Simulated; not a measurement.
# Mg2Ge (Fm-3m) under biaxial strain in the (111) plane

Wanted: the shifts of the zone-centre modes of Mg2Ge (Fm-3m) with strain.

Calculated with an electronic-structure code; DFT PBEsol, scalar-relativistic, plane waves, PAW; PAW set soft_1.

The database entry behind the starting cell differs from later determinations by our own check (0.1 to 0.3 % short, probably kX units), so it need not match the best structure at ambient conditions.

### Step 1. The starting structure

Symmetry: Fm-3m, No. 225, cubic system. The conventional cell has a = 6.378 Å, b = 6.378 Å, c = 6.378 Å, α = 90.00°, β = 90.00°, γ = 90.00°. Nearest to Mg lie 4 Ge at 2.76 Å. Nearest to Ge lie 8 Mg at 2.76 Å. Farther neighbours are not listed.

### Step 2. Bringing the structure to rest

Harmonic phonons are second derivatives at a point where the forces vanish, and they are wanted at zero stress, so atoms and cell are relaxed first.

The input, input.yaml:

```yaml
crystal:
  lattice:
    - [0.0, 3.189, 3.189]
    - [3.189, 0.0, 3.189]
    - [3.189, 3.189, 0.0]
  atoms:
    - { symbol: Mg, position: [0.25, 0.25, 0.25] }
    - { symbol: Mg, position: [0.75, 0.75, 0.75] }
    - { symbol: Ge, position: [0.0, 0.0, 0.0] }
kpoints:
  mp_grid: { grid: [10, 10, 10] }
hamiltonian:
  xc: pbesol
  pseudopotentials: { kind: paw, paw: { folder: soft_1 }, xc_functional: pbe }
scf:
  occupations: { method: gaussian, width: 0.01 }
output:
  forces: true
  stress: true
  eigenvalues: true
relax:
  adjacent_minimum: "off"
  f_tol: 0.005
  max_steps: 80
  cell: { stress_tol: 0.05 }
```

Started as:

```console
$ dft run input.yaml --threads 4 --pin off --max-ram 10240MiB --backend cpu --events-out ev --progress --plain --runs-dir out
```

Numbers of over 12 decimals in the logs are rounded to 6 here.

Log:

```text
Engine: dft, x86_64-unknown-linux-gnu
Pseudopotentials: kind: paw
Pseudopotential: Mg, paw, valence charge 10, recommended cutoff 420 eV (normal), soft_1/Mg.paw
Pseudopotential: Ge, paw, valence charge 14, recommended cutoff 420 eV (normal), soft_1/Ge.paw
Functional definition: PBEsol
  exchange = pbesol_x
  correlation = pbesol_c
Crystal: 3 atoms, lattice volume = 64.862 Å³
Basis set: ecut = 420 eV, 1243 PW (Γ), exchange–correlation on 64×64×64 points (8 copies of the dense FFT grid, shifted against one another)
Bands: 21, of which v1, the nominal top of the filled ones, is band 17 counted from 1 (16 counted from 0)
Symmetry: 48 space group operations
Space group: Fm-3m (ITA 225), of the structure as read, at distance tolerance 4.0e-5 Å
k-points: 47 of 1000
Non-local potential: Mg, projectors of the file, l = 0: 3, l = 1: 2, l = 2: 1
Non-local potential: Ge, projectors of the file, l = 0: 2, l = 1: 2, l = 2: 3, l = 3: 1
PAW form: soft (Blöchl's): semilocal exchange-correlation on the pseudo side does not see the compensation charge
PAW frozen core: Mg, regenerated for the run's functional, and the local potential with it (the file was generated under x = pbe(κ = 0.804, μ = 0.219515), c = pbe(β = 0.066725))
PAW frozen core: Ge, regenerated for the run's functional, and the local potential with it (the file was generated under x = pbe(κ = 0.804, μ = 0.219515), c = pbe(β = 0.066725))
PAW one-centre angular grid: Mg, 110 points (default); XC on 64 Gauss nodes
PAW one-centre angular grid: Ge, 590 points (default); XC on 64 Gauss nodes
Initial density: superposition of atomic densities (chi_scale 0.1, normalization cell, long waves kept (reshape's long-wave potential 0.00 eV rms))
Initial wavefunctions: pseudopotential atomic-orbital guess
Functional: x = pbesol(κ = 0.804, μ = 0.123457), c = pbesol(β = 0.046)
SCF iter   1: F=—  HF=-8078.546802 eV  |F-HF|=—  |Δ(HF+E_count)|=         —  Δρ=3.25e-2  dr2=5.53e-1  ethr=3.10e-3  ⟨swp⟩=6.1  Hψ=4444  notcnv=0
preconditioner: auto → none  [insulator: Δε(μ)=0.253 eV  Ē_g=7.514 eV  σ=0.010 eV  W_gap=1.00  n_scr=14 (ndim 8)  ℏωp=13.0 eV  f_vac=0.000  D(μ)=0.00/eV (n_scr^D=0)  ε∞_Penn≈4.0]
SCF iter   2: F=—  HF=-8078.452304 eV  |F-HF|=—  |Δ(HF+E_count)|=   9.45e-2  Δρ=1.32e-2  dr2=8.56e-2  ethr=1.63e-3  ⟨swp⟩=2.0  Hψ=1973  notcnv=0
SCF iter   3: F=—  HF=-8078.463225 eV  |F-HF|=—  |Δ(HF+E_count)|=   1.09e-2  Δρ=3.07e-3  dr2=5.22e-3  ethr=2.52e-4  ⟨swp⟩=2.0  Hψ=1598  notcnv=0
SCF iter   4: F=—  HF=-8078.462073 eV  |F-HF|=—  |Δ(HF+E_count)|=   1.15e-3  Δρ=1.35e-3  dr2=4.76e-4  ethr=1.54e-5  ⟨swp⟩=2.5  Hψ=1646  notcnv=0
SCF iter   5: F=—  HF=-8078.462397 eV  |F-HF|=—  |Δ(HF+E_count)|=   3.23e-4  Δρ=2.65e-4  dr2=4.35e-5  ethr=1.40e-6  ⟨swp⟩=2.0  Hψ=1595  notcnv=0
SCF iter   6: F=—  HF=-8078.462376 eV  |F-HF|=—  |Δ(HF+E_count)|=   2.08e-5  Δρ=1.23e-5  dr2=3.54e-8  ethr=2.94e-10  ⟨swp⟩=5.1  Hψ=5409  notcnv=0
SCF iter   7: F=-8078.462376 eV  HF=-8078.462376 eV  |F-HF|=1.09e-9  |Δ(HF+E_count)|=   5.81e-8  Δρ=2.29e-6  dr2=1.37e-9  ethr=1.04e-10  ⟨swp⟩=4.3  Hψ=3311  notcnv=0
SCF 1 converged in 7 iterations: F = -8078.462376 eV  dr2 = 1.37e-9
  greatest PAW one-centre occupation: 1.000 electrons in one spin orbital (limit 2), on the Mg atom at site 1 (counted from 0), in its partial waves of l = 0
relax step   1: F+E_penalty+E_count = -8078.46237582 eV  Δ(F+E_penalty+E_count) = +0.000e0 eV  max|allowed force component| = 2.467e-17 eV/Å  Δτ_max = 0.0000 Å  P = -0.345 GPa  Ω = 64.862 Å³  (7 SCF iters, dr2 threshold 1.00e-7 eV, accepted)
Crystal: 3 atoms, lattice volume = 64.343 Å³
Initial density: handed on by an earlier stage of this run
Initial wavefunctions: those handed on with the density
iter 1 solved again at ethr=1.58e-7 eV; its pass at ethr=3.10e-3 eV (dr2=5.36e-5 eV) is discarded
SCF iter   1: F=—  HF=-8078.462867 eV  |F-HF|=—  |Δ(HF+E_count)|=         —  Δρ=2.40e-4  dr2=5.01e-5  ethr=1.58e-7  ⟨swp⟩=2.5  Hψ=5362  notcnv=0
preconditioner: auto → none  [insulator: Δε(μ)=0.083 eV  Ē_g=7.441 eV  σ=0.010 eV  W_gap=1.00  n_scr=14 (ndim 8)  ℏωp=13.1 eV  f_vac=0.021  D(μ)=0.00/eV (n_scr^D=0)  ε∞_Penn≈4.1]
SCF iter   2: F=—  HF=-8078.462852 eV  |F-HF|=—  |Δ(HF+E_count)|=   1.45e-5  Δρ=1.12e-4  dr2=8.45e-6  ethr=1.47e-7  ⟨swp⟩=1.0  Hψ=987  notcnv=0
SCF iter   3: F=-8078.462851 eV  HF=-8078.462851 eV  |F-HF|=5.23e-8  |Δ(HF+E_count)|=   1.26e-6  Δρ=1.53e-5  dr2=1.30e-7  ethr=8.75e-10  ⟨swp⟩=4.0  Hψ=4038  notcnv=0
SCF 2 converged in 3 iterations: F = -8078.462851 eV  dr2 = 1.30e-7
relax step   2: F+E_penalty+E_count = -8078.46285069 eV  Δ(F+E_penalty+E_count) = -4.749e-4 eV  max|allowed force component| = 4.934e-17 eV/Å  Δτ_max = 0.0000 Å  P = +0.073 GPa  Ω = 64.343 Å³  energy of the carried Pulay correction = +2.944e-5 eV  (3 SCF iters, dr2 threshold 2.98e-7 eV, accepted)
Crystal: 3 atoms, lattice volume = 64.433 Å³
iter 1 solved again at ethr=2.79e-9 eV; its pass at ethr=3.10e-3 eV (dr2=9.48e-7 eV) is discarded
SCF iter   1: F=—  HF=-8078.462870 eV  |F-HF|=—  |Δ(HF+E_count)|=         —  Δρ=2.95e-5  dr2=8.17e-7  ethr=2.79e-9  ⟨swp⟩=3.0  Hψ=5416  notcnv=0
preconditioner: auto → none  [insulator: Δε(μ)=0.082 eV  Ē_g=7.434 eV  σ=0.010 eV  W_gap=1.00  n_scr=14 (ndim 8)  ℏωp=13.1 eV  f_vac=0.023  D(μ)=0.00/eV (n_scr^D=0)  ε∞_Penn≈4.1]
SCF iter   2: F=—  HF=-8078.462866 eV  |F-HF|=—  |Δ(HF+E_count)|=   4.27e-6  Δρ=1.38e-5  dr2=1.43e-7  ethr=2.40e-9  ⟨swp⟩=2.1  Hψ=1542  notcnv=0
SCF iter   3: F=-8078.462866 eV  HF=-8078.462866 eV  |F-HF|=1.01e-8  |Δ(HF+E_count)|=   3.75e-8  Δρ=2.98e-6  dr2=8.24e-9  ethr=3.93e-11  ⟨swp⟩=3.0  Hψ=3818  notcnv=0
SCF 3 converged in 3 iterations: F = -8078.462866 eV  dr2 = 8.24e-9
relax step   3: F+E_penalty+E_count = -8078.46286594 eV  Δ(F+E_penalty+E_count) = -1.525e-5 eV  max|allowed force component| = 5.821e-17 eV/Å  Δτ_max = 0.0000 Å  P = -0.001 GPa  Ω = 64.433 Å³  energy of the carried Pulay correction = +2.431e-5 eV  (3 SCF iters, dr2 threshold 1.33e-8 eV, accepted)
Initial wavefunctions: pseudopotential atomic-orbital guess (no wavefunctions were taken with the density)
iter 1 solved again at ethr=4.00e-8 eV; its pass at ethr=3.10e-3 eV (dr2=1.36e-5 eV) is discarded
SCF iter   1: F=—  HF=-8078.462846 eV  |F-HF|=—  |Δ(HF+E_count)|=         —  Δρ=3.92e-6  dr2=9.12e-9  ethr=4.00e-8  ⟨swp⟩=4.0  Hψ=7381  notcnv=0
SCF iter   2: F=—  HF=-8078.462842 eV  |F-HF|=—  |Δ(HF+E_count)|=   3.63e-6  Δρ=1.76e-6  dr2=6.05e-10  ethr=2.68e-11  ⟨swp⟩=2.8  Hψ=1955  notcnv=0
SCF iter   3: F=—  HF=-8078.462842 eV  |F-HF|=—  |Δ(HF+E_count)|=  3.71e-10  Δρ=8.53e-7  dr2=1.89e-10  ethr=1.78e-12  ⟨swp⟩=2.0  Hψ=1410  notcnv=0
SCF iter   4: F=-8078.462842 eV  HF=-8078.462842 eV  |F-HF|=1.82e-12  |Δ(HF+E_count)|=  6.64e-11  Δρ=7.58e-8  dr2=1.75e-12  ethr=1.00e-12  ⟨swp⟩=4.4  Hψ=4599  notcnv=0
SCF 4 converged in 4 iterations: F = -8078.462842 eV  dr2 = 1.75e-12
relax step   4: F+E_penalty+E_count = -8078.46284204 eV  Δ(F+E_penalty+E_count) = +2.390e-5 eV  max|allowed force component| = 8.327e-17 eV/Å  Δτ_max = 0.0000 Å  P = -0.000 GPa  Ω = 64.433 Å³  stress off target by 4.67e-4 GPa  SCF on the basis re-selected at this cell (its energy is not comparable with the rows above)  (4 SCF iters)
basis re-selected at this cell: Δ(F+E_penalty+E_count) = +2.390e-5 eV, ΔP = +0.000 GPa vs the last step (what re-selecting the basis moved, of the pressure what is left beyond the Pulay correction that the steps carried, after the strain that the cell walked since its last selection, with what the two solves' SCF thresholds leave and, on support functions, any second-order correction that the steps lacked; it is no m [...]
SCF converged after 4 iterations
Free energy (F): -8078.462842 eV
Harris-Foulkes:  -8078.462842 eV  (|F-HF|=1.82e-12)
Internal energy: -8078.462842 eV  (E = F + TS)
E sigma→0 (E₀):  -8078.462842 eV
Fermi energy:    6.899770 eV
--- Per-component energies (eV) ---
  E_band       = -849.864906
  E_kinetic    = 233.668528
  E_local      = -5694.027553  (includes V_loc(G=0)·N_el)
  E_nonlocal   = 610.539239
  E_hartree    = 2255.360298
  E_xc         = -124.032826
  E_vxc        = -133.843157  (∫ρ·V_xc dr)
  E_paw        = -2552.264597  (= ΣΔE_a)
  E_vpaw       = -376.922241  (= ΣTr[D̂ρ^β])
  E_aug_tail   = -0.000311  (compensation charges beyond the density's cutoff)
  E_ewald      = -2808.741282
  E_core_change = 1.035662  (= ΣΔE_core)
  E_smearing   = -0.000000  (= −TS)
  E_closure    = -0.000000  (closes the sum)
  Σ components = -8078.462842   (vs F -8078.462842, Δ=0.00e0)
--- Forces (eV/Å), atoms counted from 1 ---
  atom   1  Mg     0.00000000     0.00000000     0.00000000
  atom   2  Mg    -0.00000000    -0.00000000    -0.00000000
  atom   3  Ge    -0.00000000     0.00000000     0.00000000
  max |Σ_I F_I| component: 4.63e-18 eV/Å
--- Stress (GPa, compression-positive) ---
       -0.000467      -0.000000       0.000000
        0.000000      -0.000467       0.000000
       -0.000000      -0.000000      -0.000467
  P = ⅓ Tr σ = -0.0005 GPa (-0.005 kbar)
--- Band table (eV; the first three rows and the last of 47) ---
  k-point 0: bands = [... 13 lower, -2.9321, 6.8588, 6.8588, 6.8588, 7.8929, 9.6981, 9.6981, 9.6981]
  k-point 1: bands = [... 13 lower, -2.8477, 5.8488, 6.7528, 6.7528, 8.4576, 9.8901, 9.8901, 9.9630]
  k-point 2: bands = [... 13 lower, -2.6046, 4.4810, 6.5279, 6.5279, 8.4161, 10.1599, 10.1599, 11.0466]
  k-point 46: bands = [... 13 lower, -1.1893, 2.8693, 3.5301, 4.1744, 9.0587, 9.7535, 11.2064, 11.6581]
--- Relaxed structure (3 steps of the walk, 3 accepted, 1 SCFs on fresh bases) ---
  F+E_penalty+E_count = -8078.46284204 eV   max|allowed force component| = 8.327e-17 eV/Å   (the final SCF, on the basis selected at the relaxed cell)
  cell:  # Å, volume = 64.4332 Å³
    - [0, 3.181948, 3.181948]
    - [3.181948, 0, 3.181948]
    - [3.181948, 3.181948, 0]
  atoms:
    - { symbol: Mg, position: [0.25, 0.25, 0.25] }
    - { symbol: Mg, position: [0.75, 0.75, 0.75] }
    - { symbol: Ge, position: [0, 0, 0] }
```

Elapsed: 2.3 s, on 4 threads of AMD EPYC 9R14 (Zen 4), shared host; peak memory 0.5 GiB.

Relaxation path:

```csv
step,energy less that of the first step (eV),largest force component (eV/Å),pressure (GPa),volume (Å³)
1,0.0000,0.0000,-0.34,64.86
2,-0.0005,0.0000,0.07,64.34
3,-0.0005,0.0000,0.00,64.43
4*,-0.0005,0.0000,0.00,64.43
```

Relaxation steps marked * repeat the geometry before them on a plane-wave basis chosen anew for their cell, so energy and pressure can jump there.

The run keeps the 48 symmetry operations that it works with, so distortions that break them were not tested.

```csv
"conventional cell, symmetrised",before,after,change
a (Å),6.378,6.364,-0.2 %
b (Å),6.378,6.364,-0.2 %
c (Å),6.378,6.364,-0.2 %
volume (Å³/atom),21.62,21.48,-0.7 %
```

The relaxed structure:

```
Mg Ge
1.0
     0.00000    3.18195    3.18195
     3.18195    0.00000    3.18195
     3.18195    3.18195    0.00000
Mg Ge
2 1
Cartesian
  1.5910 1.5910 1.5910
  4.7729 4.7729 4.7729
  0.0000 0.0000 0.0000
```

Numbers from this step:

```
pressure          : -4.67e-4 GPa
gap on the k-mesh : 0.08199 eV
volume per atom   : 21.48 Å³
```

In this step the volume went from 21.62 to 21.48 Å³/atom.

### Step 3. Tight relaxation

Phonons need small forces and stress, so the relaxation is finished with tight tolerances on 12×12×12 k points.

input.yaml, the sections that differ from step 2:

```yaml
crystal:
  lattice:
    - [0.0, 3.1819484353, 3.1819484353]
    - [3.1819484353, 0.0, 3.1819484353]
    - [3.1819484353, 3.1819484353, 0.0]
  atoms:
    - { symbol: Mg, position: [0.25, 0.25, 0.25] }
    - { symbol: Mg, position: [0.75, 0.75, 0.75] }
    - { symbol: Ge, position: [0.0, 0.0, 0.0] }
kpoints:
  mp_grid: { grid: [12, 12, 12] }
relax:
  adjacent_minimum: "off"
  f_tol: 0.001
  max_steps: 60
  cell: { stress_tol: 0.01 }
# hamiltonian, scf, output: as in step 2
```

Log:

```text
[...]
Crystal: 3 atoms, lattice volume = 64.433 Å³
Basis set: ecut = 420 eV, 1243 PW (Γ), exchange–correlation on 64×64×64 points (8 copies of the dense FFT grid, shifted against one another)
Bands: 21, of which v1, the nominal top of the filled ones, is band 17 counted from 1 (16 counted from 0)
Symmetry: 48 space group operations
[...]
k-points: 72 of 1728
[...]
--- Relaxed structure (1 steps of the walk, 1 accepted, 1 SCFs on fresh bases) ---
[...]
cell:  # Å, volume = 64.4332 Å³
    - [0.0, 3.1819484353, 3.1819484353]
    - [3.1819484353, 0.0, 3.1819484353]
    - [3.1819484353, 3.1819484353, 0.0]
  atoms:
    - { symbol: Mg, position: [0.25, 0.25, 0.25] }
    - { symbol: Mg, position: [0.750000, 0.750000, 0.750000] }
    - { symbol: Ge, position: [0.0, 0.0, 0.0] }
[key lines of the parts left out:]
SCF converged after 5 iterations
Free energy (F): -8078.463689 eV
Fermi energy:    6.899448 eV
P = ⅓ Tr σ = 0.0051 GPa (0.051 kbar)
```

Run time: 2 s. Hardware: 4 threads; peak memory 0.52 GiB.

Little changed from the start: no atom moved by 0.005 Å and no cell edge by 0.1 %.

Numbers from this step:

| Quantity | Value |
| --- | --- |
| pressure | 0.005096 GPa |
| gap on the k-mesh | 0.08256 eV |

The forces vanish by symmetry and the pressure is 0.005 GPa, within the tolerances set. The cell now holds 21.48 Å³/atom.

### Step 4. Modes at rest

Phonons follow from the second derivative of the energy, found here by linear response.

The modes at rest are the reference of the series.

input.yaml: that of step 3 with these lines changed.

```diff
@@ -17,9 +17,4 @@
 output:
-  forces: true
-  stress: true
   eigenvalues: true
-relax:
-  adjacent_minimum: "off"
-  f_tol: 0.001
-  max_steps: 60
-  cell: { stress_tol: 0.01 }
+phonons:
+  method: dfpt
```

Log:

```text
zone centre: on kpoints.mp_grid the ground state, and the responses unless they are solved on pairs of k-points, stand on 163 of the mesh's 1728 k-points, reduced under 8 symmetry operations, with k and −k counted as one. Each operation leaves every solved displacement unchanged or reverses it
[...]
Crystal: 3 atoms, lattice volume = 64.433 Å³
Basis set: ecut = 420 eV, 1243 PW (Γ), exchange–correlation on 64×64×64 points (8 copies of the dense FFT grid, shifted against one another)
Bands: 21, of which v1, the nominal top of the filled ones, is band 17 counted from 1 (16 counted from 0)
Symmetry: 48 space group operations
k-points: 163 of 1728 (irreducible under 8 space group operations, time reversal used)
[...]
SCF iter   1: F=—  HF=-8078.548812 eV  |F-HF|=—  |Δ(HF+E_count)|=         —  Δρ=3.26e-2  dr2=5.54e-1  ethr=3.10e-3  ⟨swp⟩=6.1  Hψ=15457  notcnv=0
[...]
SCF iter   9: F=-8078.463689 eV  HF=-8078.463689 eV  |F-HF|=0.00e0  |Δ(HF+E_count)|=  9.09e-12  Δρ=2.18e-8  dr2=1.07e-13  ethr=1.00e-12  ⟨swp⟩=5.2  Hψ=13894  notcnv=0
the search or the solves at the SCF's close seem to have found levels that the self-consistency loop had missed (the run counts 2). By its estimate they hold under 1e-12 electrons; where the run keeps them, the occupations were computed again with them
SCF 1 converged in 9 iterations: F = -8078.463689 eV  dr2 = 1.07e-13
[...]
DFPT response loops at Γ: preconditioner auto → Resta (q_TF=auto, 2.453 Å⁻¹)  ε∞=27.0 (no band partly filled); β = 1.00, the filter's whole step (`scf.mixing.beta` (0.50) is not read by the response loops at its default; to damp them type it under 1.00, their step now; it binds the ground state too); Broyden in place of MSR1
SCF converged after 9 iterations
Free energy (F): -8078.463689 eV
[...]
Internal energy: -8078.463689 eV  (E = F + TS)
E sigma→0 (E₀):  -8078.463689 eV
Fermi energy:    6.899448 eV
[...]
--- Band table (eV; the first three rows and the last of 163) ---
  k-point 0: bands = [... 13 lower, -2.9327, 6.8582, 6.8582, 6.8582, 7.8925, 9.6980, 9.6980, 9.6980]
  k-point 1: bands = [... 13 lower, -2.8739, 6.0739, 6.7823, 6.7823, 8.3838, 9.8366, 9.8366, 9.8598]
  k-point 2: bands = [... 13 lower, -2.7023, 4.9296, 6.6061, 6.6061, 8.4873, 10.1046, 10.1046, 10.6333]
  k-point 162: bands = [... 13 lower, -1.1870, 3.1719, 3.1719, 4.1244, 9.5963, 10.5904, 10.6732, 10.6732]
--- Phonons (Γ-DFPT): 2 representative perturbations + reference, on 163 of 1728 k-points (Σ response iterations 6) ---
  k mesh reduced under 8 symmetry operations, with k and −k counted as one. Each operation leaves every solved displacement unchanged or reverses it
  ASR residual: 2.295e-5 → 0.000e0 eV/Å²; symmetrization residual: 4.902e-7 eV/Å²
  ASR residual per site (eV/Å²): 2.30e-5 2.30e-5 7.10e-7
  Γ frequencies (cm⁻¹): 0.00 0.00 0.00 215.80 215.80 215.80 255.43 255.43 255.43
  non-analytic LO–TO correction: not included (Born effective charges unavailable; polar crystals: no LO–TO splitting at Γ)
```

Elapsed: 9.7 s, on 4 threads; peak memory 0.97 GiB; 35 s of CPU time.

In the SCF lines HF is the Harris–Foulkes energy and dr2 the Hartree energy of the density residual, in eV; the loop may stop once dr2 is under the threshold and the program's other checks hold. Hψ counts applications of the Hamiltonian.

Numbers from this step:

- sum-rule residual before enforcement: 2.30e-5 eV/Å²
- point group: m-3m
- highest optical mode at the zone centre (no LO-TO term): 255.4 cm⁻¹
- lowest optical zone-centre mode: 215.8 cm⁻¹

Without the LO-TO term. Patterns of degenerate modes are one choice out of their space. The modes at Γ (shares of kinetic energy by element, %):

```csv
mode,frequency (cm⁻¹),symmetry,Mg %,Ge %
1,0.0,acoustic,40,60
2,0.0,acoustic,40,60
3,0.0,acoustic,40,60
4,215.8,T1u,60,40
5,215.8,T1u,60,40
6,215.8,T1u,60,40
7,255.4,T2g,100,0
8,255.4,T2g,100,0
9,255.4,T2g,100,0
```

Displacements in mode 6 (215.8 cm⁻¹), the largest set to 1:
```
Mg1  0.00 -1.00 -0.23
Mg2  0.00 -1.00 -0.23
Ge3  0.00  0.67  0.15
```

Displacements in mode 9 (255.4 cm⁻¹), the largest set to 1:
```
Mg1 -0.33 -0.65  1.00
Mg2  0.33  0.65 -1.00
Ge3  0.00  0.00  0.00
```

Before it was imposed, the acoustic sum rule was missed by 2.3e-5 eV/Å². Small misses are needed for a sound result but don't prove that mesh and cutoff are converged. The lowest optical mode is real, 216 cm⁻¹.

[end of part 1 of 2]

[Logs are printed without paths, hosts, clocks, repeated set-up lines and the standing remarks that a program may print on its own settings, such as how far it seeks lower states.]

[Hosts, paths, dates, database ids (printed as entryN), source tags and the programs' standing remarks are cut or masked in the printed files.]
